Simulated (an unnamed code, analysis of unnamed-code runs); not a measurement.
# V_H under the (001) surface of MgH2: energy against depth

How does the energy of V_H change with depth under the (001) face of MgH2? Model: a cell of 96 host atoms with 1 H taken out, a symmetric slab with vacuum.

Main program and level: unnamed code; plane-wave PAW DFT, PBE and HSE06; a slab with vacuum, neutral defects.

Most raw output is cut from this account.

In doubt: a hybrid run on one k-point (step 6), which bears on gaps, levels and energies.

## Step 1: The structure

The cell holds 95 atoms: 32 Mg and 63 H. Cell: a = 8.958 Å, b = 9.791 Å, c = 23.000 Å, α = 90.0°, β = 90.0°, γ = 90.0°. It derives from MgH2 (space group Pbcn), repeated 2×2×1. Vacuum lies along c. Nearest the centre at fractional (0.371, 0.483, 0.713): Mg28 at 1.87 Å, Mg6 at 1.94 Å, H90 at 2.75 Å, H21 at 2.76 Å, H41 at 2.81 Å, H42 at 2.89 Å, H17 at 3.02 Å, H18 at 3.09 Å.

The cell's shortest repeat is 9.0 Å.

## Step 2: The clean slab

The slab is cut stoichiometric, symmetric and without a dipole, at the in-plane lattice of the database's bulk structure, and all its atoms relax. Miller indices refer to pymatgen's conventional standard cell, whose axes can be ordered otherwise than in the space-group symbol.

Input file slab/input.yaml:

```yaml
crystal:
  lattice:
    - [4.479072, 0.0, 0.0]
    - [0.0, 4.895504, 0.0]
    - [0.0, 0.0, 23.0]
  atoms:
    - { symbol: Mg, position: [0.5, 0.25, 0.4604996] }
    - { symbol: Mg, position: [1.0, 0.75, 0.4222694] }
    - { symbol: Mg, position: [0.5, 0.75, 0.3050385] }
    - { symbol: Mg, position: [1.0, 0.25, 0.3432687] }
    - { symbol: Mg, position: [0.5, 0.25, 0.6949615] }
    - { symbol: Mg, position: [1.0, 0.75, 0.6567313] }
    - { symbol: Mg, position: [0.5, 0.75, 0.5395004] }
    - { symbol: Mg, position: [1.0, 0.25, 0.5777306] }
    - { symbol: H, position: [0.2723075, 0.5801877, 0.4744598] }
    - { symbol: H, position: [0.7723075, 0.4198123, 0.4083093] }
    - { symbol: H, position: [0.2276925, 0.0801877, 0.4083093] }
    - { symbol: H, position: [0.7276925, 0.9198123, 0.4744598] }
    - { symbol: H, position: [0.2723075, 0.0801877, 0.2910784] }
    - { symbol: H, position: [0.7723075, 0.9198123, 0.3572289] }
    - { symbol: H, position: [0.2276925, 0.5801877, 0.3572289] }
    - { symbol: H, position: [0.7276925, 0.4198123, 0.2910784] }
    - { symbol: H, position: [0.2723075, 0.5801877, 0.7089216] }
    - { symbol: H, position: [0.7723075, 0.4198123, 0.6427711] }
    - { symbol: H, position: [0.2276925, 0.0801877, 0.6427711] }
    - { symbol: H, position: [0.7276925, 0.9198123, 0.7089216] }
    - { symbol: H, position: [0.2723075, 0.0801877, 0.5255402] }
    - { symbol: H, position: [0.7723075, 0.9198123, 0.5916907] }
    - { symbol: H, position: [0.2276925, 0.5801877, 0.5916907] }
    - { symbol: H, position: [0.7276925, 0.4198123, 0.5255402] }
basis:
  ecutwfc: 420
  xc_grid: 2
hamiltonian:
  xc: pbe
  pseudopotentials: { kind: paw, paw: { folder: soft_1 } }
kpoints:
  mp_grid: { grid: [2, 2, 1] }
scf:
  occupations: { method: fermi_dirac, width: 0.01 }
  max_iter: 80
relax:
  f_tol: 0.01
  max_steps: 100
  random_displacement: { amplitude: 0.03, seed: 5135 }
output:
  forces: true
  eigenvalues: true
```

The run is started by

```bash
> dft run input.yaml --threads 32 --pin off --max-ram 84787MiB --backend cuda --events-out ev --progress --plain --runs-dir out --max-vram 78GiB
```

The job ended after 3 s (1 × NVIDIA GB200 with 32 threads of Arm Neoverse V2, shared host; peak memory 1.1 GiB).

Step by step:

| step | energy less that of the first step (eV) | largest force component (eV/Å) |
| --- | --- | --- |
| 1 | 0.0000 | 0.7584 |
| 2 | -0.4300 | 0.3044 |
| 3 | -0.4097 | 0.4891 |
| 4 | -0.4705 | 0.0281 |
| 5 | -0.4713 | 0.0061 |

Relaxation step 3 was tried and not accepted.

The atoms that moved most (Å, from the sites as typed, ahead of the random displacement, the mean shift of all atoms taken out):

| atom | dx | dy | dz | length |
| --- | --- | --- | --- | --- |
| H16 | 0.067 | 0.220 | -0.105 | 0.253 |
| H20 | 0.066 | 0.221 | 0.105 | 0.253 |
| H17 | -0.067 | -0.220 | 0.105 | 0.253 |
| H13 | -0.065 | -0.221 | -0.105 | 0.253 |
| Mg3 | 0.001 | 0.000 | 0.169 | 0.169 |
| Mg5 | -0.001 | 0.000 | -0.169 | 0.169 |
| Mg6 | -0.001 | 0.000 | 0.147 | 0.147 |
| Mg4 | 0.001 | 0.000 | -0.147 | 0.147 |

Final coordinates:

```xyz
24
Lattice="4.4791 0.0000 0.0000 0.0000 4.8955 0.0000 0.0000 0.0000 23.0000" Properties=species:S:1:pos:R:3
Mg    2.2407    1.2269   10.5699
Mg    4.4804    3.6749    9.7075
Mg    2.2414    3.6747    7.1842
Mg    4.4808    1.2270    7.7478
Mg    2.2397    1.2276   15.8151
Mg    4.4792    3.6751   15.2513
Mg    2.2397    3.6747   12.4291
Mg    4.4792    1.2271   13.2913
H     1.2231    2.8469   10.9088
H     3.4445    2.0653    9.3396
H     1.0370    0.3889    9.3399
H     3.2583    4.5029   10.9095
H     1.1551    0.1754    6.5897
H     3.4835    4.5544    8.2201
H     0.9986    2.7953    8.2197
H     3.3277    2.2789    6.5890
H     1.1534    2.6236   16.4096
H     3.4821    2.1070   14.7791
H     0.9975    0.3480   14.7791
H     3.3261    4.7271   16.4098
H     1.2224    0.3991   12.0896
H     3.4435    4.5129   13.6593
H     1.0357    2.8367   13.6591
H     3.2576    2.0553   12.0896
```

With the common shift taken out, atoms move by up to 0.25 Å from the bulk-cut sites, and by up to 0.17 Å along the normal.

On a dense mesh the slab's energy differs by 13 meV an atom, so the sampling is kept; the layers are compared at one sampling, where most of this error should cancel, which was not tested.

## Step 3: Does the supercell reconstruct?

The clean supercell is relaxed from displaced atoms, since a reconstruction that only the larger cell allows would otherwise be counted to the defect.

Input file pristine.relax/input.yaml:

```yaml
crystal:
  lattice:
    - [8.958144, 0.0, 0.0]
    - [0.0, 9.791008, 0.0]
    - [0.0, 0.0, 23.0]
  atoms:
    - { symbol: Mg, position: [0.25013028, 0.12531019, 0.45955918] }
    - { symbol: Mg, position: [0.5001438, 0.37533503, 0.42206477] }
    - { symbol: Mg, position: [0.25020718, 0.37531759, 0.31235638] }
    - { symbol: Mg, position: [0.50019179, 0.12532135, 0.33686038] }
[... 86 atom lines left out ...]
    - { symbol: H, position: [0.61134721, 0.5355393, 0.6425676] }
    - { symbol: H, position: [0.87129166, 0.9828033, 0.7134693] }
    - { symbol: H, position: [0.63645138, 0.54076011, 0.5256349] }
    - { symbol: H, position: [0.88440275, 0.96092397, 0.59388061] }
    - { symbol: H, position: [0.61561029, 0.78972709, 0.59387488] }
    - { symbol: H, position: [0.8636456, 0.70991252, 0.5256362] }
basis:
  ecutwfc: 420
  xc_grid: 2
hamiltonian:
  xc: pbe
  pseudopotentials: { kind: paw, paw: { folder: soft_1 } }
kpoints:
  mp_grid: { grid: [1, 1, 1] }
scf:
  occupations: { method: fermi_dirac, width: 0.01 }
  max_iter: 80
output:
  forces: true
relax:
  f_tol: 0.015
  max_steps: 80
  random_displacement: { amplitude: 0.05, seed: 5144 }
```

The job ended after 3 s (1 × NVIDIA GB200 with 32 threads; peak memory 1.2 GiB).

Atoms end at most 0.00 Å from the small cell's positions, so the small cell's structure is at least a local minimum.

## Step 4: The defect, layer by layer

Each layer's defect is relaxed from random displacements. Layer 1 is shown in full.

Input file layer1_M1.relax/input.yaml:

```yaml
crystal:
  lattice:
    - [8.958144, 0.0, 0.0]
    - [0.0, 9.791008, 0.0]
    - [0.0, 0.0, 23.0]
  atoms:
    - { symbol: Mg, position: [0.25013956, 0.1253387, 0.45956724] }
    - { symbol: Mg, position: [0.500159, 0.37530249, 0.42208582] }
[... 2 atom lines left out ...]
    - { symbol: Mg, position: [0.24988748, 0.12552149, 0.68758285] }
    - { symbol: Mg, position: [0.50015288, 0.37534702, 0.66312121] }
    - { symbol: Mg, position: [0.25012769, 0.37534764, 0.54039597] }
    - { symbol: Mg, position: [0.50011591, 0.12542489, 0.57785486] }
    - { symbol: H, position: [0.13669473, 0.29080449, 0.4743076] }
[... 2 atom lines left out ...]
    - { symbol: H, position: [0.3637474, 0.45989807, 0.47431124] }
[... 4 atom lines left out ...]
    - { symbol: H, position: [0.12871683, 0.26804627, 0.71347658] }
    - { symbol: H, position: [0.38864005, 0.21531649, 0.64251018] }
    - { symbol: H, position: [0.11140431, 0.03549033, 0.64249031] }
    - { symbol: H, position: [0.13662851, 0.0408165, 0.52563127] }
    - { symbol: H, position: [0.38447161, 0.46096997, 0.59388093] }
    - { symbol: H, position: [0.11571971, 0.289736, 0.59389182] }
    - { symbol: H, position: [0.36376975, 0.20999434, 0.5255989] }
    - { symbol: Mg, position: [0.25014779, 0.62530587, 0.45959954] }
[... 3 atom lines left out ...]
    - { symbol: Mg, position: [0.25003442, 0.62536507, 0.68758279] }
    - { symbol: Mg, position: [0.49985266, 0.87548076, 0.66309097] }
    - { symbol: Mg, position: [0.25014323, 0.87535014, 0.54037054] }
    - { symbol: Mg, position: [0.50007579, 0.62532606, 0.5778687] }
[... 8 atom lines left out ...]
    - { symbol: H, position: [0.12884247, 0.76789562, 0.71344944] }
    - { symbol: H, position: [0.38860216, 0.71530204, 0.64247666] }
    - { symbol: H, position: [0.11149444, 0.53547077, 0.64245977] }
    - { symbol: H, position: [0.37096362, 0.98284981, 0.71345789] }
    - { symbol: H, position: [0.13657315, 0.54079762, 0.52561239] }
    - { symbol: H, position: [0.38442058, 0.96104704, 0.59388385] }
    - { symbol: H, position: [0.11580009, 0.78977754, 0.59388229] }
    - { symbol: H, position: [0.36378191, 0.70995574, 0.52558496] }
[... 4 atom lines left out ...]
    - { symbol: Mg, position: [0.75004317, 0.12535445, 0.68755623] }
    - { symbol: Mg, position: [0.99995008, 0.37547281, 0.66308771] }
    - { symbol: Mg, position: [0.75014611, 0.37534877, 0.54036623] }
    - { symbol: Mg, position: [1.00007253, 0.12535895, 0.57786033] }
    - { symbol: H, position: [0.63658683, 0.29077299, 0.47434104] }
[... 7 atom lines left out ...]
    - { symbol: H, position: [0.62893792, 0.26792683, 0.71350704] }
    - { symbol: H, position: [0.88865152, 0.21532771, 0.64250635] }
    - { symbol: H, position: [0.61127977, 0.03553036, 0.64254186] }
    - { symbol: H, position: [0.87124967, 0.48305556, 0.71342322] }
[... 1 atom line left out ...]
    - { symbol: H, position: [0.88443065, 0.46106686, 0.59386826] }
    - { symbol: H, position: [0.61588588, 0.28968777, 0.59393021] }
[... 5 atom lines left out ...]
    - { symbol: Mg, position: [0.74997722, 0.62558609, 0.68757001] }
    - { symbol: Mg, position: [1.00007497, 0.87539108, 0.66310132] }
[... 1 atom line left out ...]
    - { symbol: Mg, position: [1.00013283, 0.62542411, 0.57785962] }
[... 8 atom lines left out ...]
    - { symbol: H, position: [0.62870944, 0.76805406, 0.71344178] }
    - { symbol: H, position: [0.88864346, 0.71538075, 0.64246907] }
    - { symbol: H, position: [0.61141933, 0.53546505, 0.6425323] }
[... 1 atom line left out ...]
    - { symbol: H, position: [0.63656737, 0.54077996, 0.52561999] }
[... 1 atom line left out ...]
    - { symbol: H, position: [0.61578324, 0.78965373, 0.59392137] }
    - { symbol: H, position: [0.86373425, 0.70994301, 0.52561027] }
basis:
  ecutwfc: 420
  xc_grid: 2
hamiltonian:
  xc: pbe
  pseudopotentials: { kind: paw, paw: { folder: soft_1 } }
kpoints:
  mp_grid: { grid: [1, 1, 1] }
magnetization:
  spin_polarized: true
  initial_magnetization: 1
  spin_locking: { lock_magnetization: hard }
scf:
  occupations: { method: fermi_dirac, width: 0.01 }
  max_iter: 80
output:
  forces: true
relax:
  f_tol: 0.03
  max_steps: 90
  random_displacement: { amplitude: 0.05, seed: 5136 }
```

The job ended after 3.9 s (1 × NVIDIA GB200 with 32 threads; peak memory 1.2 GiB; 15 s of CPU time).

Step by step:

| step | energy less that of the first step (eV) | largest force component (eV/Å) |
| --- | --- | --- |
| 1 | 0.0000 | 0.6081 |
| 2 | -0.2075 | 0.3435 |
| 3 | -0.5166 | 0.0797 |
| 4 | -0.5262 | 0.0187 |

The atoms that moved most (Å, from the sites as typed, ahead of the random displacement, the mean shift of all atoms taken out):

| atom | dx | dy | dz | length |
| --- | --- | --- | --- | --- |
| Mg28 | -0.060 | 0.067 | 0.093 | 0.129 |
| Mg6 | 0.056 | -0.058 | -0.076 | 0.111 |
| H40 | -0.064 | 0.083 | 0.015 | 0.106 |
| H41 | -0.012 | -0.017 | 0.050 | 0.054 |
| H90 | -0.027 | 0.006 | 0.045 | 0.052 |
| Mg77 | -0.035 | 0.025 | -0.018 | 0.047 |
| Mg8 | -0.005 | -0.035 | -0.025 | 0.043 |
| H18 | 0.011 | -0.028 | -0.025 | 0.039 |

The atoms nearest to the centre after the run:

| atom | distance (Å) |
| --- | --- |
| Mg28 | 1.924 |
| Mg6 | 2.055 |
| H90 | 2.704 |
| H21 | 2.739 |
| H41 | 2.763 |
| H42 | 2.875 |
| H17 | 2.991 |
| H64 | 3.122 |
| H18 | 3.126 |

All relaxations:

| layer | depth (Å) | moment (μB) | outcome | structures computed | largest displacement from the input (Å) | time |
| --- | --- | --- | --- | --- | --- | --- |
| 1 | 0.00 | 1 | converged | 4 | 0.13 | 3.9 s |
| 2 | 1.63 | 1 | converged | 5 | 0.11 | 4.2 s |
| 3 | 2.75 | 1 | converged | 4 | 0.08 | 3.4 s |
| 4 | 4.32 | 1 | converged | 4 | 0.04 | 3.5 s |

The relaxation ends 5.5 meV an atom lower than the displaced start, with a largest force component of 0.019 eV/Å.

## Step 5: Energies and states

Single points on the relaxed structures give the energies, all at one sampling, and show where the defect's states lie.

Input file layer1_M1.point.pbe/input.yaml:

```yaml
crystal:
  lattice:
    - [8.958144, 0.0, 0.0]
    - [0.0, 9.791008, 0.0]
    - [0.0, 0.0, 23.0]
  atoms:
    - { symbol: Mg, position: [0.24995527, 0.12529411, 0.4593514] }
    - { symbol: Mg, position: [0.5004598, 0.37509962, 0.42210897] }
[... 3 atom lines left out ...]
    - { symbol: Mg, position: [0.50664475, 0.36950226, 0.6598196] }
[... 14 atom lines left out ...]
    - { symbol: H, position: [0.38533457, 0.45860203, 0.59490947] }
[... 6 atom lines left out ...]
    - { symbol: Mg, position: [0.24361802, 0.63226641, 0.69162848] }
[... 12 atom lines left out ...]
    - { symbol: H, position: [0.38753213, 0.71368075, 0.6446707] }
    - { symbol: H, position: [0.1128702, 0.5384918, 0.64312468] }
[... 47 atom lines left out ...]
    - { symbol: H, position: [0.60870114, 0.53616273, 0.6444946] }
[... 4 atom lines left out ...]
    - { symbol: H, position: [0.86370991, 0.70981534, 0.52561698] }
basis:
  ecutwfc: 420
  xc_grid: 2
hamiltonian:
  xc: pbe
  pseudopotentials: { kind: paw, paw: { folder: soft_1 } }
kpoints:
  mp_grid: { grid: [1, 1, 1] }
magnetization:
  spin_polarized: true
  initial_magnetization: 1
  spin_locking: { lock_magnetization: hard }
scf:
  occupations: { method: fermi_dirac, width: 0.01 }
  max_iter: 100
output:
  forces: true
  eigenvalues: true
  eigenstates: { localisation: true }
  populations: true
checkpoint:
  write: "../layer1_M1.point.pbe.run"
  compress: false
  write_wavefunctions: false
  write_every: 100000
```

Elapsed: 2.7 s, on 1 × NVIDIA GB200 with 32 threads; peak memory 1.3 GiB; 10 s of CPU time.

States next to the filling edge at the first k-point, on the run's own zero (eigenstates.tsv). The participation number counts the atoms that a state is spread over, of 95; bands count from 0.

| spin | band | energy (eV) | occupation | participation | largest share on | share |
| --- | --- | --- | --- | --- | --- | --- |
| down | 185 | -2.593 | 1.00 | 36.5 | H82 | 0.06 |
| down | 186 | -2.478 | 1.00 | 40.5 | H89 | 0.06 |
| down | 187 | -2.415 | 1.00 | 38.1 | H35 | 0.08 |
| down | 188 | -2.373 | 1.00 | 44.6 | H95 | 0.05 |
| down | 189 | -2.251 | 1.00 | 26.9 | H91 | 0.09 |
| down | 190 | -2.135 | 1.00 | 28.0 | H84 | 0.06 |
| down | 191 | 1.259 | 0.00 | 8.5 | Mg28 | 0.28 |
| down | 192 | 1.753 | 0.00 | 33.4 | Mg50 | 0.06 |
| down | 193 | 1.815 | 0.00 | 30.9 | Mg28 | 0.08 |
| down | 194 | 1.868 | 0.00 | 74.1 | H56 | 0.02 |
| down | 195 | 2.064 | 0.00 | 69.3 | Mg25 | 0.02 |
| up | 186 | -2.486 | 1.00 | 39.1 | H37 | 0.06 |
| up | 187 | -2.425 | 1.00 | 37.3 | H35 | 0.08 |
| up | 188 | -2.379 | 1.00 | 44.9 | H47 | 0.05 |
| up | 189 | -2.270 | 1.00 | 25.5 | H91 | 0.10 |
| up | 190 | -2.140 | 1.00 | 25.6 | H84 | 0.07 |
| up | 191 | 0.223 | 1.00 | 5.5 | Mg28 | 0.37 |
| up | 192 | 1.689 | 0.00 | 27.7 | Mg28 | 0.11 |
| up | 193 | 1.745 | 0.00 | 34.7 | Mg3 | 0.06 |
| up | 194 | 1.859 | 0.00 | 73.9 | H56 | 0.02 |
| up | 195 | 2.053 | 0.00 | 70.1 | Mg31 | 0.02 |
| up | 196 | 2.125 | 0.00 | 69.9 | Mg76 | 0.03 |

Under PBE, periodic cell with vacuum at the zone centre alone, the highest filled state is spin up, spread over 5 of 95 atoms, and the lowest empty one, 1.04 eV above it, is spin down, spread over 9 of 95 atoms.

The atoms' spheres hold 0.14 of the 1 μB, none over 0.03 μB.

Against the clean slab and H (H2 molecule):

| layer | depth (Å) | total moment (μB) | formation energy (eV) | against the deepest layer (eV) |
| --- | --- | --- | --- | --- |
| 1 | 0.00 | 1 | 1.21 | -0.08 |
| 2 | 1.63 | 1 | 1.25 | -0.04 |
| 3 | 2.75 | 1 | 1.27 | -0.02 |
| 4 | 4.32 | 1 | 1.29 | 0.00 |

## Step 6: The same structures under HSE06

HSE06 on the same structures tests whether the order of the layers belongs to the functional.

layer1_M1.point.hse06/input.yaml, as its differences from layer1_M1.point.pbe/input.yaml of step 5:

```diff
@@ -25,3 +25,3 @@
 hamiltonian:
-  xc: pbe
+  xc: hse06
   pseudopotentials: { kind: paw, paw: { folder: soft_1 } }
@@ -42,3 +42,3 @@
 checkpoint:
-  write: "../layer1_M1.point.pbe.run"
+  write: "../layer1_M1.point.hse06.run"
   compress: false
```

Elapsed: 15 s, on 1 × NVIDIA GB200 with 32 threads; peak memory 1.8 GiB.

Against the clean slab; the energies still hold the atoms taken out or put in:

| layer | depth (Å) | total moment (μB) | energy over the clean slab (eV) | against the deepest layer (eV) |
| --- | --- | --- | --- | --- |
| 1 | 0.00 | 1 | 17.17 | -0.11 |
| 2 | 1.63 | 1 | 17.24 | -0.04 |
| 3 | 2.75 | 1 | 17.26 | -0.02 |
| 4 | 4.32 | 1 | 17.28 | 0.00 |

The highest layer obtained now stands −0.11 eV from the deepest, against −0.08 eV before.

## Step 7: Summary of results

```json
{"highest less deepest of the layers obtained (PBE)": "-0.08 eV", "layer of the lowest energy (PBE)": "1", "highest less deepest of the layers obtained (HSE06)": "-0.11 eV", "layer of the lowest energy (HSE06)": "1"}
```

**Reading.** Under PBE V_H is 0.08 eV lower in layer 1 than in layer 4, 4.3 Å down, so it segregates to the surface. At 600 K the Boltzmann factor between the best layer and the deepest is about 5 a site, entropy of vibration left out. The two deepest layers differ by 0.02 eV, so the energy levels off towards the middle. The functionals give the same layer as lowest. The clean slab's gap at this sampling is 3.84 eV. Limits: neutral states alone; one site a layer, which need not be the same crystallographic site in every layer, at most four layers; one defect on one side of the slab, 9.0 Å from its images and with no dipole correction; the deepest layer of so thin a slab is not yet bulk, and the thickness was not varied; the in-plane lattice is the database's, not relaxed here; no adsorbates, no temperature.

[Logs are printed without paths, hosts, clocks, repeated set-up lines and the standing remarks that a program may print on its own settings, such as how far it seeks lower states.]

[Hosts, paths, dates, database ids (printed as entryN), source tags and the programs' standing remarks are cut or masked in the printed files.]

[Maps of the electrostatic potential energy from the unnamed code leave out the sawtooth potential of an applied field or a dipole correction, so their vacuum need not be flat.]
